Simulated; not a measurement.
## Br_O in In2O3 (R-3c), charge +1

How does the lattice of In2O3 (R-3c) respond to Br_O at charge +1, and which states lie at the filling edge? The model is a cell of 80 host atoms with 1 O taken out and 1 Br put in.

Method: plane-wave PAW DFT, r2SCAN; relaxation and single points of a defect supercell at fixed charge in a uniform background.

### Step 1. Starting point

The cell holds 80 atoms: 32 In, 47 O and 1 Br. Cell: a = 11.607 Å, b = 11.607 Å, c = 11.607 Å, α = 56.7°, β = 56.7°, γ = 56.7°. It derives from In2O3 (space group R-3c). Nearest the centre at fractional (0.523, 0.375, 0.727): Br55 at 0.00 Å, In74 at 2.13 Å, In53 at 2.13 Å, In12 at 2.26 Å, In11 at 2.26 Å, O6 at 2.83 Å, O37 at 2.83 Å, O38 at 2.95 Å. The cell carries charge +1.

The host's dielectric constants go in as inputs: (5.22, 5.22, 4.98) for the electrons alone, (12.14, 12.14, 15.15) with the ions, computed on the host (DFPT, PBEsol, on the r2SCAN cell), and a cell off the functional's own equilibrium shifts the ionic part.

The cell's shortest repeat is 11.0 Å.

### Step 2. Relaxation, r2SCAN

Each atom starts 0.05 Å or so off its site in a random direction: a symmetric start keeps its symmetry, and would miss off-centre moves and Jahn–Teller distortions. Forces are taken at one point at (¼, ¼, ¼). The cell holds 1 electron fewer than the neutral one, with a uniform background that keeps it neutral on the whole.

Input file qp1.relax/input.yaml:

```yaml
crystal:
  lattice:
    - [5.50869548, 3.18044685, 9.70899349]
    - [-5.50869548, 3.18044685, 9.70899349]
    - [0.0, -6.36089361, 9.70899352]
  atoms:
    - { symbol: In, position: [0.32146711, 0.32146711, 0.32146711] }
    - { symbol: In, position: [0.42853289, 0.42853289, 0.42853289] }
    - { symbol: In, position: [0.17853289, 0.17853289, 0.17853289] }
    - { symbol: In, position: [0.07146711, 0.07146711, 0.07146711] }
    - { symbol: O, position: [0.02329444, 0.375, 0.22670556] }
    - { symbol: O, position: [0.375, 0.22670556, 0.02329444] }
    - { symbol: O, position: [0.22670556, 0.02329444, 0.375] }
    - { symbol: O, position: [0.47670556, 0.125, 0.27329444] }
    - { symbol: O, position: [0.27329444, 0.47670556, 0.125] }
    - { symbol: O, position: [0.125, 0.27329444, 0.47670556] }
    - { symbol: In, position: [0.32146711, 0.32146711, 0.82146711] }
    - { symbol: In, position: [0.42853289, 0.42853289, 0.92853289] }
    - { symbol: In, position: [0.17853289, 0.17853289, 0.67853289] }
    - { symbol: In, position: [0.07146711, 0.07146711, 0.57146711] }
    - { symbol: O, position: [0.02329444, 0.375, 0.72670556] }
    - { symbol: O, position: [0.375, 0.22670556, 0.52329444] }
    - { symbol: O, position: [0.22670556, 0.02329444, 0.875] }
    - { symbol: O, position: [0.47670556, 0.125, 0.77329444] }
    - { symbol: O, position: [0.27329444, 0.47670556, 0.625] }
    - { symbol: O, position: [0.125, 0.27329444, 0.97670556] }
    - { symbol: In, position: [0.32146711, 0.82146711, 0.32146711] }
    - { symbol: In, position: [0.42853289, 0.92853289, 0.42853289] }
    - { symbol: In, position: [0.17853289, 0.67853289, 0.17853289] }
    - { symbol: In, position: [0.07146711, 0.57146711, 0.07146711] }
    - { symbol: O, position: [0.02329444, 0.875, 0.22670556] }
    - { symbol: O, position: [0.375, 0.72670556, 0.02329444] }
    - { symbol: O, position: [0.22670556, 0.52329444, 0.375] }
    - { symbol: O, position: [0.47670556, 0.625, 0.27329444] }
    - { symbol: O, position: [0.27329444, 0.97670556, 0.125] }
    - { symbol: O, position: [0.125, 0.77329444, 0.47670556] }
    - { symbol: In, position: [0.32146711, 0.82146711, 0.82146711] }
    - { symbol: In, position: [0.42853289, 0.92853289, 0.92853289] }
    - { symbol: In, position: [0.17853289, 0.67853289, 0.67853289] }
    - { symbol: In, position: [0.07146711, 0.57146711, 0.57146711] }
    - { symbol: O, position: [0.02329444, 0.875, 0.72670556] }
    - { symbol: O, position: [0.375, 0.72670556, 0.52329444] }
    - { symbol: O, position: [0.22670556, 0.52329444, 0.875] }
    - { symbol: O, position: [0.47670556, 0.625, 0.77329444] }
    - { symbol: O, position: [0.27329444, 0.97670556, 0.625] }
    - { symbol: O, position: [0.125, 0.77329444, 0.97670556] }
    - { symbol: In, position: [0.82146711, 0.32146711, 0.32146711] }
    - { symbol: In, position: [0.92853289, 0.42853289, 0.42853289] }
    - { symbol: In, position: [0.67853289, 0.17853289, 0.17853289] }
    - { symbol: In, position: [0.57146711, 0.07146711, 0.07146711] }
    - { symbol: O, position: [0.52329444, 0.375, 0.22670556] }
    - { symbol: O, position: [0.875, 0.22670556, 0.02329444] }
    - { symbol: O, position: [0.72670556, 0.02329444, 0.375] }
    - { symbol: O, position: [0.97670556, 0.125, 0.27329444] }
    - { symbol: O, position: [0.77329444, 0.47670556, 0.125] }
    - { symbol: O, position: [0.625, 0.27329444, 0.47670556] }
    - { symbol: In, position: [0.82146711, 0.32146711, 0.82146711] }
    - { symbol: In, position: [0.92853289, 0.42853289, 0.92853289] }
    - { symbol: In, position: [0.67853289, 0.17853289, 0.67853289] }
    - { symbol: In, position: [0.57146711, 0.07146711, 0.57146711] }
    - { symbol: Br, position: [0.52329444, 0.375, 0.72670556] }
    - { symbol: O, position: [0.875, 0.22670556, 0.52329444] }
    - { symbol: O, position: [0.72670556, 0.02329444, 0.875] }
    - { symbol: O, position: [0.97670556, 0.125, 0.77329444] }
    - { symbol: O, position: [0.77329444, 0.47670556, 0.625] }
    - { symbol: O, position: [0.625, 0.27329444, 0.97670556] }
    - { symbol: In, position: [0.82146711, 0.82146711, 0.32146711] }
    - { symbol: In, position: [0.92853289, 0.92853289, 0.42853289] }
    - { symbol: In, position: [0.67853289, 0.67853289, 0.17853289] }
    - { symbol: In, position: [0.57146711, 0.57146711, 0.07146711] }
    - { symbol: O, position: [0.52329444, 0.875, 0.22670556] }
    - { symbol: O, position: [0.875, 0.72670556, 0.02329444] }
    - { symbol: O, position: [0.72670556, 0.52329444, 0.375] }
    - { symbol: O, position: [0.97670556, 0.625, 0.27329444] }
    - { symbol: O, position: [0.77329444, 0.97670556, 0.125] }
    - { symbol: O, position: [0.625, 0.77329444, 0.47670556] }
    - { symbol: In, position: [0.82146711, 0.82146711, 0.82146711] }
    - { symbol: In, position: [0.92853289, 0.92853289, 0.92853289] }
    - { symbol: In, position: [0.67853289, 0.67853289, 0.67853289] }
    - { symbol: In, position: [0.57146711, 0.57146711, 0.57146711] }
    - { symbol: O, position: [0.52329444, 0.875, 0.72670556] }
    - { symbol: O, position: [0.875, 0.72670556, 0.52329444] }
    - { symbol: O, position: [0.72670556, 0.52329444, 0.875] }
    - { symbol: O, position: [0.97670556, 0.625, 0.77329444] }
    - { symbol: O, position: [0.77329444, 0.97670556, 0.625] }
    - { symbol: O, position: [0.625, 0.77329444, 0.97670556] }
  host:
    repeats: [2, 2, 2]
    atoms:
      - { symbol: In, position: [0.64293421, 0.64293421, 0.64293421] }
      - { symbol: In, position: [0.85706579, 0.85706579, 0.85706579] }
      # ... 8 more atoms of the perfect host
total_charge: 1
basis:
  ecutwfc: 500
  xc_grid: 2
hamiltonian:
  xc: r2scan
  pseudopotentials: { kind: paw, paw: { folder: soft_1 } }
kpoints:
  mp_grid: { grid: [1, 1, 1], shift: [0.25, 0.25, 0.25] }
scf:
  occupations: { method: fixed }
  max_iter: 100
output:
  forces: true
  charged_corrections:
    epsilon: [5.22, 5.22, 4.98]
    static_epsilon: [12.14, 12.14, 15.15]
    defect_position: [0.523294, 0.375, 0.726706]
relax:
  f_tol: 0.02
  max_steps: 80
  random_displacement: { amplitude: 0.05, seed: 5602 }
checkpoint:
  write: "../qp1.relax.run"
  compress: false
  write_wavefunctions: true
  write_every: 100000
```

On the command line:

```console
$ dft run input.yaml --threads 4 --pin off --max-ram 15073MiB --backend cpu --events-out ev --progress --plain --runs-dir out
```

Numbers of over 12 decimals in the logs are rounded to 6 here.

Output:

```text
[... repeated set-up lines and file paths are left out, and long positions are rounded to six places ...]
Engine: dft, x86_64-unknown-linux-gnu
Pseudopotentials: kind: paw
Pseudopotential: In, paw, valence charge 13, recommended cutoff 500 eV (meta_gga), soft_1/In.paw
Pseudopotential: O, paw, valence charge 6, recommended cutoff 500 eV (meta_gga), soft_1/O.paw
Pseudopotential: Br, paw, valence charge 7, recommended cutoff 500 eV (meta_gga), soft_1/Br.paw
Functional definition: r2SCAN
  parameter k0 = 0.174
  parameter k1 = 0.065
  parameter a1 = 4.9479
  exchange = r2scan_x(k0 = k0, k1 = k1, a1 = a1)
  correlation = r2scan_c
Crystal: 80 atoms, lattice volume = 1020.616 Å³
Basis set: ecut = 500 eV, 25859 PW (Γ), exchange–correlation on 180×180×180 points (8 copies of the dense FFT grid, shifted against one another)
Bands: 432, of which v1, the nominal top of the filled ones, is band 352 counted from 1 (351 counted from 0)
Symmetry: 1 space group operations
k-points: 1
Non-local potential: In, projectors of the file, l = 0: 2, l = 1: 2, l = 2: 2, l = 3: 1
Non-local potential: O, projectors of the file, l = 0: 2, l = 1: 2, l = 2: 1
Non-local potential: Br, projectors of the file, l = 0: 2, l = 1: 2, l = 2: 2
PAW form: soft (Blöchl's): semilocal exchange-correlation on the pseudo side does not see the compensation charge
PAW frozen core: In, regenerated for the run's functional (the file was generated under x = pbe(κ = 0.804, μ = 0.219515), c = pbe(β = 0.066725))
PAW frozen core: O, regenerated for the run's functional (the file was generated under x = pbe(κ = 0.804, μ = 0.219515), c = pbe(β = 0.066725))
PAW frozen core: Br, regenerated for the run's functional (the file was generated under x = pbe(κ = 0.804, μ = 0.219515), c = pbe(β = 0.066725))
PAW one-centre angular grid: In, 590 points (default); XC on 160 Gauss nodes
PAW one-centre angular grid: O, 302 points (default); XC on 160 Gauss nodes
PAW one-centre angular grid: Br, 302 points (default); XC on 160 Gauss nodes
Initial density: superposition of atomic densities (chi_scale 0.1, normalization cell, long waves kept (reshape's long-wave potential 0.13 eV rms))
Initial wavefunctions: pseudopotential atomic-orbital guess
Functional: x = r2scan, c = r2scan; τ floored in thin density (d = 2e-4 eV/Å³)
SCF iter   1: F=—  HF=-209126.739637 eV  |F-HF|=—  |Δ(HF+E_count)|=         —  Δρ=7.62e-2  dr2=4.52e1  dr2_τ=3.91e0  ethr=3.10e-3  ⟨swp⟩=5.0  Hψ=1483  notcnv=0  defer=78
preconditioner: auto → Resta (q_TF=auto, 2.565 Å⁻¹)  ε∞=4.0  [insulator: Δε(μ)=2.273 eV  Ē_g=17.835 eV  n_scr=294 (ndim 8)  ℏωp=30.8 eV  f_vac=0.000  ε∞_Penn≈4.0]
SCF iter   2: F=—  HF=-209120.312694 eV  |F-HF|=—  |Δ(HF+E_count)|=    6.43e0  Δρ=3.91e-2  dr2=1.06e1  dr2_τ=5.48e-1  ethr=3.10e-3  ⟨swp⟩=3.0  Hψ=829  notcnv=0  defer=77
SCF iter   3: F=—  HF=-209119.588192 eV  |F-HF|=—  |Δ(HF+E_count)|=   7.25e-1  Δρ=8.65e-3  dr2=9.53e-1  dr2_τ=8.82e-2  ethr=1.50e-3  ⟨swp⟩=3.0  Hψ=825  notcnv=0  defer=78
SCF iter   4: F=—  HF=-209119.499262 eV  |F-HF|=—  |Δ(HF+E_count)|=   8.89e-2  Δρ=3.60e-3  dr2=8.97e-2  dr2_τ=1.22e-2  ethr=1.35e-4  ⟨swp⟩=2.0  Hψ=710  notcnv=0  defer=78
SCF iter   5: F=—  HF=-209119.511103 eV  |F-HF|=—  |Δ(HF+E_count)|=   1.18e-2  Δρ=9.89e-4  dr2=9.19e-3  dr2_τ=4.83e-4  ethr=1.27e-5  ⟨swp⟩=2.0  Hψ=572  notcnv=0  defer=78
SCF iter   6: F=—  HF=-209119.515446 eV  |F-HF|=—  |Δ(HF+E_count)|=   4.34e-3  Δρ=7.28e-4  dr2=4.40e-3  dr2_τ=4.83e-4  ethr=1.31e-6  ⟨swp⟩=2.0  Hψ=712  notcnv=0  defer=78
SCF iter   7: F=—  HF=-209119.514550 eV  |F-HF|=—  |Δ(HF+E_count)|=   8.96e-4  Δρ=1.23e-4  dr2=1.25e-4  dr2_τ=1.24e-5  ethr=6.25e-7  ⟨swp⟩=2.0  Hψ=711  notcnv=0  defer=78
SCF iter   8: F=—  HF=-209119.514611 eV  |F-HF|=—  |Δ(HF+E_count)|=   6.06e-5  Δρ=5.89e-5  dr2=3.06e-5  dr2_τ=2.94e-6  ethr=1.78e-8  ⟨swp⟩=2.0  Hψ=710  notcnv=0  defer=78
SCF iter   9: F=-209119.514605 eV  HF=-209119.514606 eV  |F-HF|=1.27e-6  |Δ(HF+E_count)|=   4.33e-6  Δρ=1.99e-5  dr2=3.69e-6  dr2_τ=3.11e-7  ethr=1.42e-9  ⟨swp⟩=4.0  Hψ=1489  notcnv=0
SCF 1 converged in 9 iterations: F = -209119.514605 eV  dr2 = 3.69e-6
  greatest PAW one-centre occupation: 0.990 electrons in one spin orbital (limit 2), on the In atom at site 30 (counted from 0), in its partial waves of l = 2
relax step   1: F+E_penalty+E_count = -209119.51460523 eV  Δ(F+E_penalty+E_count) = +0.000e0 eV  max|allowed force component| = 1.045e1 eV/Å  Δτ_max = 0.0000 Å  (9 SCF iters, dr2 threshold 1.00e-5 eV, accepted)
[... the SCF cycles and remarks between the steps are left out from here to the last step ...]
relax step   2: F+E_penalty+E_count = -209124.56183716 eV  Δ(F+E_penalty+E_count) = -5.047e0 eV  max|allowed force component| = 3.047e0 eV/Å  Δτ_max = 0.1949 Å  (6 SCF iters, dr2 threshold 1.00e-4 eV, accepted)
relax step   3: F+E_penalty+E_count = -209126.34722976 eV  Δ(F+E_penalty+E_count) = -1.785e0 eV  max|allowed force component| = 8.611e-1 eV/Å  Δτ_max = 0.2000 Å  (6 SCF iters, dr2 threshold 1.00e-4 eV, accepted)
relax step   4: F+E_penalty+E_count = -209126.57254475 eV  Δ(F+E_penalty+E_count) = -2.253e-1 eV  max|allowed force component| = 7.181e-2 eV/Å  Δτ_max = 0.0935 Å  (6 SCF iters, dr2 threshold 5.92e-5 eV, accepted)
relax step   5: F+E_penalty+E_count = -209126.57403580 eV  Δ(F+E_penalty+E_count) = -1.491e-3 eV  max|allowed force component| = 2.240e-2 eV/Å  Δτ_max = 0.0078 Å  (7 SCF iters, accepted)
SCF iter   1: F=—  HF=-209126.572551 eV  |F-HF|=—  |Δ(HF+E_count)|=         —  Δρ=1.10e-4  dr2=7.50e-5  dr2_τ=6.46e-4  ethr=1.24e-7  ⟨swp⟩=4.0  Hψ=971  notcnv=0  defer=78
SCF iter   2: F=—  HF=-209126.574139 eV  |F-HF|=—  |Δ(HF+E_count)|=   1.59e-3  Δρ=4.72e-5  dr2=1.32e-5  dr2_τ=1.26e-6  ethr=1.06e-8  ⟨swp⟩=2.0  Hψ=822  notcnv=0  defer=74
SCF iter   3: F=—  HF=-209126.574140 eV  |F-HF|=—  |Δ(HF+E_count)|=   1.33e-6  Δρ=1.73e-5  dr2=2.77e-6  dr2_τ=3.32e-7  ethr=1.88e-9  ⟨swp⟩=2.0  Hψ=673  notcnv=0  defer=74
SCF iter   4: F=—  HF=-209126.574141 eV  |F-HF|=—  |Δ(HF+E_count)|=   4.56e-7  Δρ=7.90e-6  dr2=5.59e-7  dr2_τ=6.56e-8  ethr=3.94e-10  ⟨swp⟩=2.0  Hψ=696  notcnv=0  defer=74
SCF iter   5: F=-209126.574141 eV  HF=-209126.574141 eV  |F-HF|=3.84e-9  |Δ(HF+E_count)|=   5.27e-8  Δρ=1.74e-6  dr2=3.64e-8  dr2_τ=2.70e-9  ethr=1.42e-11  ⟨swp⟩=2.0  Hψ=1484  notcnv=0
SCF 6 converged in 5 iterations: F = -209126.574141 eV  dr2 = 3.64e-8
relax step   6: F+E_penalty+E_count = -209126.57414086 eV  Δ(F+E_penalty+E_count) = -1.051e-4 eV  max|allowed force component| = 1.151e-3 eV/Å  Δτ_max = 0.0022 Å  (5 SCF iters, accepted)
NSCF: frozen V_eff on 1 k-points
the band table was solved once a step of the walk had ended and its energy, with any forces and stress, was formed, with the checks that follow a solve (1667 applications of the Hamiltonian). They found nothing against the state; [...]
iter 1 solved again at ethr=5.18e-12 eV; its pass at ethr=3.10e-3 eV (dr2=3.64e-8 eV) is discarded
SCF iter   1: F=—  HF=-209126.574141 eV  |F-HF|=—  |Δ(HF+E_count)|=         —  Δρ=1.74e-6  dr2=3.64e-8  dr2_τ=2.70e-9  ethr=5.18e-12  ⟨swp⟩=2.0  Hψ=1546  notcnv=0
SCF iter   2: F=-209126.574141 eV  HF=-209126.574141 eV  |F-HF|=2.79e-9  |Δ(HF+E_count)|=   2.24e-9  Δρ=9.41e-7  dr2=1.19e-8  dr2_τ=5.75e-10  ethr=5.17e-12  ⟨swp⟩=3.0  Hψ=1075  notcnv=0
SCF 7 converged in 2 iterations: F = -209126.574141 eV  dr2 = 1.19e-8
NSCF: frozen V_eff on 1 k-points
the band table was solved once a step of the walk had ended and its energy, with any forces and stress, was formed, with the checks that follow a solve (1186 applications of the Hamiltonian). They found nothing against the state; [...]
SCF converged after 2 iterations
Free energy (F): -209126.574141 eV
Harris-Foulkes:  -209126.574141 eV  (|F-HF|=2.79e-9)
Internal energy: -209126.574141 eV  (E = F + TS)
E sigma→0 (E₀):  -209126.574141 eV
Fermi energy:    8.680378 eV
--- Per-component energies (eV) ---
  E_band       = -96.909863
  E_kinetic    = 15176.762050
  E_local      = -45061.498382  (includes V_loc(G=0)·N_el)
  E_nonlocal   = 13060.963504
  E_hartree    = 17811.942257
  E_xc         = -7673.625777
  E_vxc        = -7860.481676  (∫ρ·V_xc dr)
  E_paw        = -145790.675597  (= ΣΔE_a)
  E_vpaw       = -11540.404038  (= ΣTr[D̂ρ^β])
  E_aug_tail   = 0.009133  (compensation charges beyond the density's cutoff)
  E_vtau       = 503.853888  (kinetic-family band-sum trace: ∫τ·v_τ [+ j·A + Jᵃ·Aᵃ] dr)
  E_ewald      = -56679.689489
  E_core_change = 29.238160  (= ΣΔE_core)
  E_smearing   = -0.000000  (= −TS)
  E_closure    = -0.000000  (closes the sum)
  E_deformation_potential = 17.856129  (in the stress; not in F)
  Σ components = -209126.574141   (vs F -209126.574141, Δ=0.00e0)
--- Forces (eV/Å), atoms counted from 1 ---
  atom   1  In    -0.00020589    -0.00005652     0.00000783
  atom   2  In     0.00029035    -0.00015716     0.00050503
  [... 3 atoms left out ...]
  atom   6  O      0.00036933     0.00019555     0.00009471
  [... 4 atoms left out ...]
  atom  11  In    -0.00045898    -0.00029994     0.00018707
  atom  12  In     0.00001016    -0.00065511    -0.00015479
  [... 5 atoms left out ...]
  atom  18  O      0.00025601     0.00016644     0.00006543
  [... 18 atoms left out ...]
  atom  37  O     -0.00004027     0.00063991    -0.00007088
  atom  38  O     -0.00004769     0.00027293    -0.00025359
  [... 14 atoms left out ...]
  atom  53  In    -0.00037208    -0.00055640     0.00114293
  [... 1 atom left out ...]
  atom  55  Br     0.00042464     0.00102957    -0.00023692
  [... 3 atoms left out ...]
  atom  59  O      0.00017711    -0.00041680    -0.00010942
  [... 14 atoms left out ...]
  atom  74  In    -0.00010793    -0.00060956    -0.00092695
  [... 6 atoms left out ...]
  max |Σ_I F_I| component: 5.55e-4 eV/Å
--- Charged-cell corrections in eV (Makov–Payne, q = +1.000 e, ε = [12.140, 12.140, 15.150]) ---
  F (periodic)     = -209126.574141  (uncorrected; the corrections below are reported, never added to it)
  E_corr1          = +0.158000  (monopole, q²α_M/2ε̄L, of the cell on which ε is isotropic)
  F Makov-Payne    = -209126.416141  (F + E_corr1; no measured alignment; for a localised charge, not one spread in a band: unchecked)
  no potential alignment in this run, which stands beside a crystal: run the host's input off dft write-host-input, and read the two finished runs by dft place-levels (neither reads a slab, a wire or a sheet, whose cell leaves a vacuum)
--- Band table (eV) ---
  k-point 0: bands = ["-9.8498", "-9.6214", "-9.5816", "-9.5583", [... 424 left out ...] "19.8225", "19.9301", "20.0077", "20.0212"]
--- Relaxed structure (6 steps of the walk, 6 accepted, 0 SCFs on fresh bases) ---
  F+E_penalty+E_count = -209126.57414086 eV   max|allowed force component| = 1.151e-3 eV/Å
  atoms:
    - { symbol: In, position: [0.319026, 0.323652, 0.327193] }
    - { symbol: In, position: [0.432388, 0.424598, 0.431777] }
    [... 3 atoms left out ...]
    - { symbol: O, position: [0.372488, 0.229845, 0.021207] }
    [... 4 atoms left out ...]
    - { symbol: In, position: [0.307023, 0.309895, 0.831733] }
    - { symbol: In, position: [0.418755, 0.440057, 0.943467] }
    [... 5 atoms left out ...]
    - { symbol: O, position: [0.478882, 0.121185, 0.771439] }
    [... 18 atoms left out ...]
    - { symbol: O, position: [0.229282, 0.520101, 0.878002] }
    - { symbol: O, position: [0.479049, 0.628765, 0.771603] }
    [... 14 atoms left out ...]
    - { symbol: In, position: [0.708566, 0.134725, 0.667528] }
    [... 1 atom left out ...]
    - { symbol: Br, position: [0.545612, 0.374969, 0.704891] }
    [... 3 atoms left out ...]
    - { symbol: O, position: [0.777308, 0.489152, 0.617294] }
    [... 14 atoms left out ...]
    - { symbol: In, position: [0.582957, 0.615223, 0.541917] }
    [... 6 atoms left out ...]
```

Wall time 1.9 min (4 threads of Intel Xeon 6975P-C (Granite Rapids), shared host); peak memory 3.8 GiB.

Relaxation path:

```
step  energy less that of the first step (eV)  largest force component (eV/Å)
   1                                   0.0000                         10.4490
   2                                  -5.0472                          3.0469
   3                                  -6.8326                          0.8611
   4                                  -7.0579                          0.0718
   5                                  -7.0594                          0.0224
   6                                  -7.0595                          0.0012
```

The atoms that moved most (Å, from the sites as typed, ahead of the random displacement, the mean shift of all atoms taken out):

```
atom      dx      dy      dz  length
In53   0.403   0.023  -0.245   0.472
In74  -0.181   0.361   0.245   0.472
 O70  -0.194   0.095   0.189   0.287
 O79   0.179  -0.120  -0.189   0.287
Br55   0.119   0.207   0.000   0.239
In12  -0.121  -0.092   0.157   0.219
In11  -0.020  -0.151  -0.157   0.219
In22  -0.138   0.067   0.024   0.155
```

The largest force component ends at 0.0012 eV/Å, within the tolerance of 0.02 eV/Å. The energy fell by 7.06 eV, counted from the randomly displaced start.

Neighbours of Br55 at the end:

```
atom  distance (Å)
In53         2.484
In74         2.484
In12         2.646
In11         2.646
  O6         3.028
 O37         3.028
 O38         3.037
 O18         3.037
 O59         3.075
 O50         3.075
```

(Continued in part 2 of 2.)

[Logs are printed without paths, hosts, clocks, repeated set-up lines and the standing remarks that a program may print on its own settings, such as how far it seeks lower states.]

[Hosts, paths, dates, database ids (printed as entryN), source tags and the programs' standing remarks are cut or masked in the printed files.]

[A defect's name tells the site on which it was built; relaxed atoms can leave that site.]

[For some hosts the program warned that the k-mesh of the response run may be too coarse for force constants and the static dielectric constant; such warnings are not shown here.]
